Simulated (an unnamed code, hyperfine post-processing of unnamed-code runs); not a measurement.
# LiMnVO4: isotropic lines and sites in a paramagnetic 7Li spectrum

Calculated values: DFT, PBEsol+U, plane-wave PAW, default files (PAW set soft_2), collinear spin, scalar-relativistic (unnamed code), contact and point-dipole shifts scaled to 320 K with Θ = 0 K (a pure Curie law); spin-only moments, above the ordering temperature.

```
Mn V O Li
1.0
    -2.99519    3.08743    4.19937
     2.99519   -3.08743    4.19937
     2.99519    3.08743   -4.19937
Mn V O Li
2 2 8 2
Direct
  0.00000 0.50000 0.50000
  0.50000 0.50000 0.00000
  0.12832 0.87832 0.25000
  0.87168 0.12168 0.75000
  0.24815 0.23986 0.49171
  0.76420 0.23990 0.52430
  0.78440 0.76010 0.02430
  0.24815 0.75644 0.00829
  0.75185 0.24356 0.99171
  0.21560 0.23990 0.97570
  0.23580 0.76010 0.47570
  0.75185 0.76014 0.50829
  0.50000 0.00000 0.00000
  0.50000 0.50000 0.50000
```

7Li MAS at 4.7 T (77.8 MHz), 30 kHz, 320 K; contact and dipolar shift alone, no orbital or quadrupolar part; lines under 1.5 % of the strongest are left out. NMR lines, with heights relative to the strongest:

| position (ppm) | intensity |
| --- | --- |
| -3681.5 | 2.4 |
| -3295.8 | 7.8 |
| -2910.1 | 21 |
| -2524.3 | 45 |
| -2138.6 | 71 |
| -1752.9 | 67 |
| -1367.2 | 70 |
| -981.5 | 92 |
| -595.8 | 100 |
| -210.0 | 85 |
| 175.7 | 55 |
| 561.4 | 57 |
| 947.1 | 50 |
| 1332.8 | 40 |
| 1718.6 | 50 |
| 2104.3 | 54 |
| 2490.0 | 39 |
| 2875.7 | 22 |
| 3261.4 | 9.4 |
| 3647.2 | 3.4 |

**Question.** Which lines are isotropic ones rather than spinning sidebands, and which Li atoms give them?

Sidebands are spaced by 386 ppm (the spinning rate over the resonance of 77.8 MHz). An isotropic line need not be the tallest: it is the area-weighted centre of its own family of sidebands, and the one that stays put when the rate is changed. Isotropic shifts: -210 ppm for atom 13 and the 1 atom equivalent to it (4 Mn through links of 85 to 89° (8)), reduced anisotropy 3365 ppm.

Cost of the run (unnamed code, SCF and fields at the nuclei, PBEsol+U, spin-polarised, LiMnVO4, 14 atoms, k-mesh 5×5×5, cutoff 420 eV): 18 s of wall time on 4 threads of Arm Neoverse V1, shared host.

[Logs are printed without paths, hosts, clocks, repeated set-up lines and the standing remarks that a program may print on its own settings, such as how far it seeks lower states.]

[Hosts, paths, dates, database ids (printed as entryN), source tags and the programs' standing remarks are cut or masked in the printed files.]
